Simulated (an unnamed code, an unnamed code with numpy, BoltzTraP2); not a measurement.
# Band extrema and thermoelectric coefficients of GaP, part 3 of 3

Aim: where do the bands of GaP have their extrema, how heavy are electrons and holes, and what Seebeck coefficient follows?

unnamed code; DFT LDA, scalar-relativistic, plane waves, PAW.

So far, gap (eV): step 7 (curvature at the band edges) 1.44.

## (9) BoltzTraP2 (continued)

Resolved: 1.6 or more steps of the interpolation mesh to the thermal or Fermi wavevector, and some 400 points in the thermal shell; interpolated between the rows of .condtens and .halltens to the stated doping; x, y and z agree. Transport, by row:

| T (K) | doping (cm^-3, + holes) | mu - E_VBM (eV) | S x (uV/K) | sigma/tau x (1/(Ω m s)) | kappa_e/tau x (W/(m K s)) | R_H xyz, B along z (cm³/C) | resolved by the mesh |
| --- | --- | --- | --- | --- | --- | --- | --- |
| 250 | -1.00e21 | 1.653 | -37.1 | 7.80e19 | 4.79e14 | -0.00509 | no |
| 250 | -3.00e20 | 1.543 | -87.5 | 2.42e19 | 1.43e14 | -0.0179 | no |
| 250 | -1.00e20 | 1.487 | -150.7 | 8.45e18 | 4.42e13 | -0.0531 | no |
| 250 | -3.00e19 | 1.446 | -233.6 | 2.53e18 | 1.35e13 | -0.18 | no |
| 250 | -1.00e19 | 1.418 | -321.6 | 8.45e17 | 4.37e12 | -0.546 | no |
| 250 | -1.00e18 | 1.366 | -518.1 | 8.40e16 | 4.25e11 | -5.52 | no |
| 250 | 1.00e18 | 0.0705 | 529.2 | 6.74e16 | 3.23e11 | 6.04 | no |
| 250 | 1.00e19 | 0.0186 | 333.8 | 6.82e17 | 3.20e12 | 0.611 | no |
| 250 | 3.00e19 | -0.0099 | 243.9 | 2.10e18 | 9.42e12 | 0.207 | no |
| 250 | 1.00e20 | -0.0504 | 143 | 7.45e18 | 3.27e13 | 0.0625 | no |
| 250 | 3.00e20 | -0.1128 | 76.6 | 2.08e19 | 1.20e14 | 0.0176 | no |
| 250 | 1.00e21 | -0.2514 | 30.2 | 6.20e19 | 3.94e14 | 0.00502 | no |
| 500 | -1.00e21 | 1.645 | -92.6 | 7.87e19 | 9.10e14 | -0.00495 | no |
| 500 | -3.00e20 | 1.525 | -159.1 | 2.42e19 | 2.62e14 | -0.0172 | no |
| 500 | -1.00e20 | 1.455 | -237.2 | 8.19e18 | 8.56e13 | -0.0525 | yes |
| 500 | -3.00e19 | 1.393 | -333.8 | 2.47e18 | 2.55e13 | -0.176 | yes |
| 500 | -1.00e19 | 1.343 | -426.3 | 8.25e17 | 8.47e12 | -0.529 | yes |
| 500 | -1.00e18 | 1.243 | -623.6 | 8.25e16 | 8.43e11 | -5.3 | yes |
| 500 | 1.00e18 | 0.1911 | 607.3 | 7.04e16 | 6.01e11 | 5.89 | yes |
| 500 | 1.00e19 | 0.0904 | 409.3 | 7.05e17 | 6.06e12 | 0.588 | yes |
| 500 | 3.00e19 | 0.0399 | 315.4 | 2.12e18 | 1.84e13 | 0.196 | yes |
| 500 | 1.00e20 | -0.0228 | 214.8 | 7.06e18 | 6.39e13 | 0.0578 | yes |
| 500 | 3.00e20 | -0.1002 | 132.2 | 2.08e19 | 2.05e14 | 0.0182 | no |
| 500 | 1.00e21 | -0.2456 | 67.2 | 6.33e19 | 7.31e14 | 0.00503 | yes |
| 750 | -1.00e21 | 1.629 | -131 | 7.88e19 | 1.29e15 | -0.00487 | yes |
| 750 | -3.00e20 | 1.496 | -210.4 | 2.40e19 | 3.80e14 | -0.0168 | yes |
| 750 | -1.00e20 | 1.406 | -295.6 | 8.06e18 | 1.26e14 | -0.0512 | yes |
| 750 | -3.00e19 | 1.322 | -395.6 | 2.43e18 | 3.75e13 | -0.171 | yes |
| 750 | -1.00e19 | 1.249 | -489.1 | 8.10e17 | 1.25e13 | -0.515 | yes |
| 750 | -1.00e18 | 1.099 | -686.9 | 8.10e16 | 1.24e12 | -5.15 | yes |
| 750 | 1.00e18 | 0.329 | 655.4 | 6.88e16 | 8.96e11 | 5.64 | yes |
| 750 | 1.00e19 | 0.179 | 457.3 | 6.88e17 | 9.01e12 | 0.563 | yes |
| 750 | 3.00e19 | 0.1054 | 363.2 | 2.06e18 | 2.72e13 | 0.187 | yes |
| 750 | 1.00e20 | 0.0187 | 261.9 | 6.84e18 | 9.26e13 | 0.0555 | yes |
| 750 | 3.00e20 | -0.0772 | 174.8 | 2.01e19 | 2.89e14 | 0.0179 | no |
| 750 | 1.00e21 | -0.2348 | 97.7 | 6.28e19 | 1.02e15 | 0.005 | yes |

## (10) Transport again, with the gap or the interpolation changed

A gap that is too small overstates the minority carriers when hot, so the conduction bands are shifted up rigidly.

This step: DFT LDA, scalar-relativistic, plane waves, PAW (unnamed code with numpy post-processing).

Numbers from this step:

| Property | Result |
| --- | --- |
| gap used | 2.255 eV |

Mean of the diagonal. Seebeck coefficient against n-type doping:

| n-type doping (cm^-3) | 300 K (μV/K) | 600 K (μV/K) | 900 K (μV/K) |
| --- | --- | --- | --- |
| 1.0e17 | -743 | -851 | -914 |
| 1.0e18 | -545 | -653 | -716 |
| 3.0e18 | -451 | -558 | -622 |
| 1.0e19 | -349 | -455 | -518 |
| 3.0e19 | -259 | -362 | -424 |
| 1.0e20 | -171 | -264 | -323 |
| 3.0e20 | -106 | -182 | -236 |
| 1.0e21 | -58 | -109 | -150 |

Mean of the diagonal. Table of Seebeck coefficient by p-type doping:

| p-type doping (cm^-3) | 300 K (μV/K) | 600 K (μV/K) | 900 K (μV/K) |
| --- | --- | --- | --- |
| 1.0e17 | 748 | 828 | 877 |
| 1.0e18 | 550 | 629 | 678 |
| 3.0e18 | 455 | 534 | 584 |
| 1.0e19 | 353 | 431 | 480 |
| 3.0e19 | 261 | 337 | 386 |
| 1.0e20 | 165 | 236 | 284 |
| 3.0e20 | 85.8 | 150 | 196 |
| 1.0e21 | 41.3 | 80 | 114 |

Settings: bands on 20×20×20 points, 1607 star functions (5 a point), sums on 120×120×120; conduction bands shifted by 0.82 eV, to a gap of 2.25 eV (a typed value near the measured gaps).

For p-type 1e18 cm⁻³ at 900 K the Seebeck coefficient goes from 677 to 678 µV/K.

## (11) What came out

```json
{
 "gap": "1.438 eV, indirect",
 "valence-band maximum": "Γ",
 "conduction-band minimum": "Γ–X at 0.85",
 "electron masses (mₑ)": "0.224, 0.224, 1.06",
 "electron valleys": "6",
 "hole masses along [100], from the top branch down (mₑ)": "0.316, 0.316, 0.0933",
 "hole masses along [111], from the top branch down (mₑ)": "0.848, 0.848, 0.0716",
 "Seebeck coefficient at 300 K, n-type 1e19 cm⁻³ (x, y, z)": "-349, -349, -349 µV/K",
 "Seebeck coefficient at 300 K, p-type 1e19 cm⁻³ (x, y, z)": "353, 353, 353 µV/K"
}
```

In words: GaP has an indirect gap of 1.44 eV at this level, from Γ to Γ–X at 0.85, with conductivity masses of 0.30 mₑ (from the curvature) for electrons and 0.41 mₑ (thermal average) for holes. The conduction valley is strongly anisotropic: its heaviest mass is 4.7 times its lightest. A second conduction valley lies only 0.062 eV higher, within a few kT at 300 K, so it holds a share of the electrons that grows with its mass, and the mass of the lowest valley alone does not describe them. The valence top is 3-fold degenerate, so holes have several branches whose masses depend on direction. Spin–orbit coupling, left out here, would split a branch off, which lowers the hole density of states and the p-type Seebeck coefficient. At 1e20 cm⁻³ and 300 K the power factor over τ is larger for electrons, by a factor of 1.2; equal relaxation times are assumed, which favours heavy bands. Between 1e17 and 1e18 cm⁻³ the Seebeck coefficient of holes falls by 198 µV/K, the (k/e) ln 10 = 198 µV/K a decade of a non-degenerate gas. The Lorenz number goes from 1.86 there (1.86 for one parabolic band at constant τ) to 2.39 at 1e21 cm⁻³, near the degenerate limit of 2.44, in 1e-8 V²/K². Semilocal functionals usually give gaps that are too small, and light masses that are too light along with them. Spin–orbit coupling is left out, which can shift and split bands of the heavier elements. The cell is held at the given size, where this functional leaves a pressure of -2.7 GPa; gaps, masses and elastic constants belong to that cell.

Measured cost of this study's runs, whether or not they are used above (GaP, 2 atoms), all on 4 threads of Arm Neoverse V1, shared host:

| program | run | level | k-mesh | cutoff | dense mesh | runs | wall time |
| --- | --- | --- | --- | --- | --- | --- | --- |
| unnamed code | SCF | LDA | 6×6×6 to 8×8×8 | 420 eV to 1088.5 eV | – | 4 | 0.49 to 1.9 s each |
| unnamed code | SCF, dense-mesh levels and bands, from a saved state | LDA | 8×8×8 | 420 eV to 1088.5 eV | 18×18×18 to 20×20×20 | 3 | 3.2 to 10 s each |
| unnamed code | SCF and states at listed k-points, from a saved state | LDA | 8×8×8 | 420 eV to 1088.5 eV | – | 9 | 1 to 11 s each |
| BoltzTraP2 | BoltzTraP2 interpolation and integration | LDA | – | – | 20×20×20 | 1 | 7 s |
| unnamed code | SCF | PBE | 8×8×8 | 420 eV | – | 1 | 0.8 s |
| unnamed code | SCF, dense-mesh levels and bands, from a saved state | PBE | 8×8×8 | 420 eV | 18×18×18 | 1 | 3.2 s |
| unnamed code | SCF and states at listed k-points, from a saved state | PBE | 8×8×8 | 420 eV | – | 3 | 0.97 to 3.1 s each |
| unnamed code | SCF | PBEsol | 8×8×8 | 420 eV | – | 1 | 0.86 s |
| unnamed code | SCF, dense-mesh levels and bands, from a saved state | PBEsol | 8×8×8 | 420 eV | 18×18×18 | 1 | 3.3 s |
| unnamed code | SCF and states at listed k-points, from a saved state | PBEsol | 8×8×8 | 420 eV | – | 3 | 1 to 3.1 s each |
| unnamed code | SCF | r2SCAN | 8×8×8 | 500 eV | – | 1 | 1.6 s |
| unnamed code | SCF, dense-mesh levels and bands, from a saved state | r2SCAN | 8×8×8 | 500 eV | 16×16×16 | 1 | 4.5 s |
| unnamed code | SCF and states at listed k-points, from a saved state | r2SCAN | 8×8×8 | 500 eV | – | 3 | 1.7 to 5.3 s each |
| unnamed code | SCF | LDA, spin-orbit | 8×8×8 | 420 eV | – | 1 | 3.3 s |
| unnamed code | SCF, dense-mesh levels and bands, from a saved state | LDA, spin-orbit | 8×8×8 | 420 eV | 16×16×16 | 1 | 13 s |
| unnamed code | SCF and states at listed k-points, from a saved state | LDA, spin-orbit | 8×8×8 | 420 eV | – | 3 | 4 to 15 s each |
| unnamed code | SCF | r2SCAN, spin-orbit | 8×8×8 | 500 eV | – | 1 | 5.8 s |
| unnamed code | SCF, dense-mesh levels and bands, from a saved state | r2SCAN, spin-orbit | 8×8×8 | 500 eV | 16×16×16 | 1 | 22 s |
| unnamed code | SCF and states at listed k-points, from a saved state | r2SCAN, spin-orbit | 8×8×8 | 500 eV | – | 3 | 7.1 to 27 s each |
| unnamed code | cell relaxation | LDA | 8×8×8 | 420 eV | – | 1 | 3.2 s |

[Launcher and loader lines and one remark on files are left out of these logs.]

[Logs are printed without paths, hosts, clocks, repeated set-up lines and the standing remarks that a program may print on its own settings, such as how far it seeks lower states.]

[Hosts, paths, dates, database ids (printed as entryN), source tags and the programs' standing remarks are cut or masked in the printed files.]
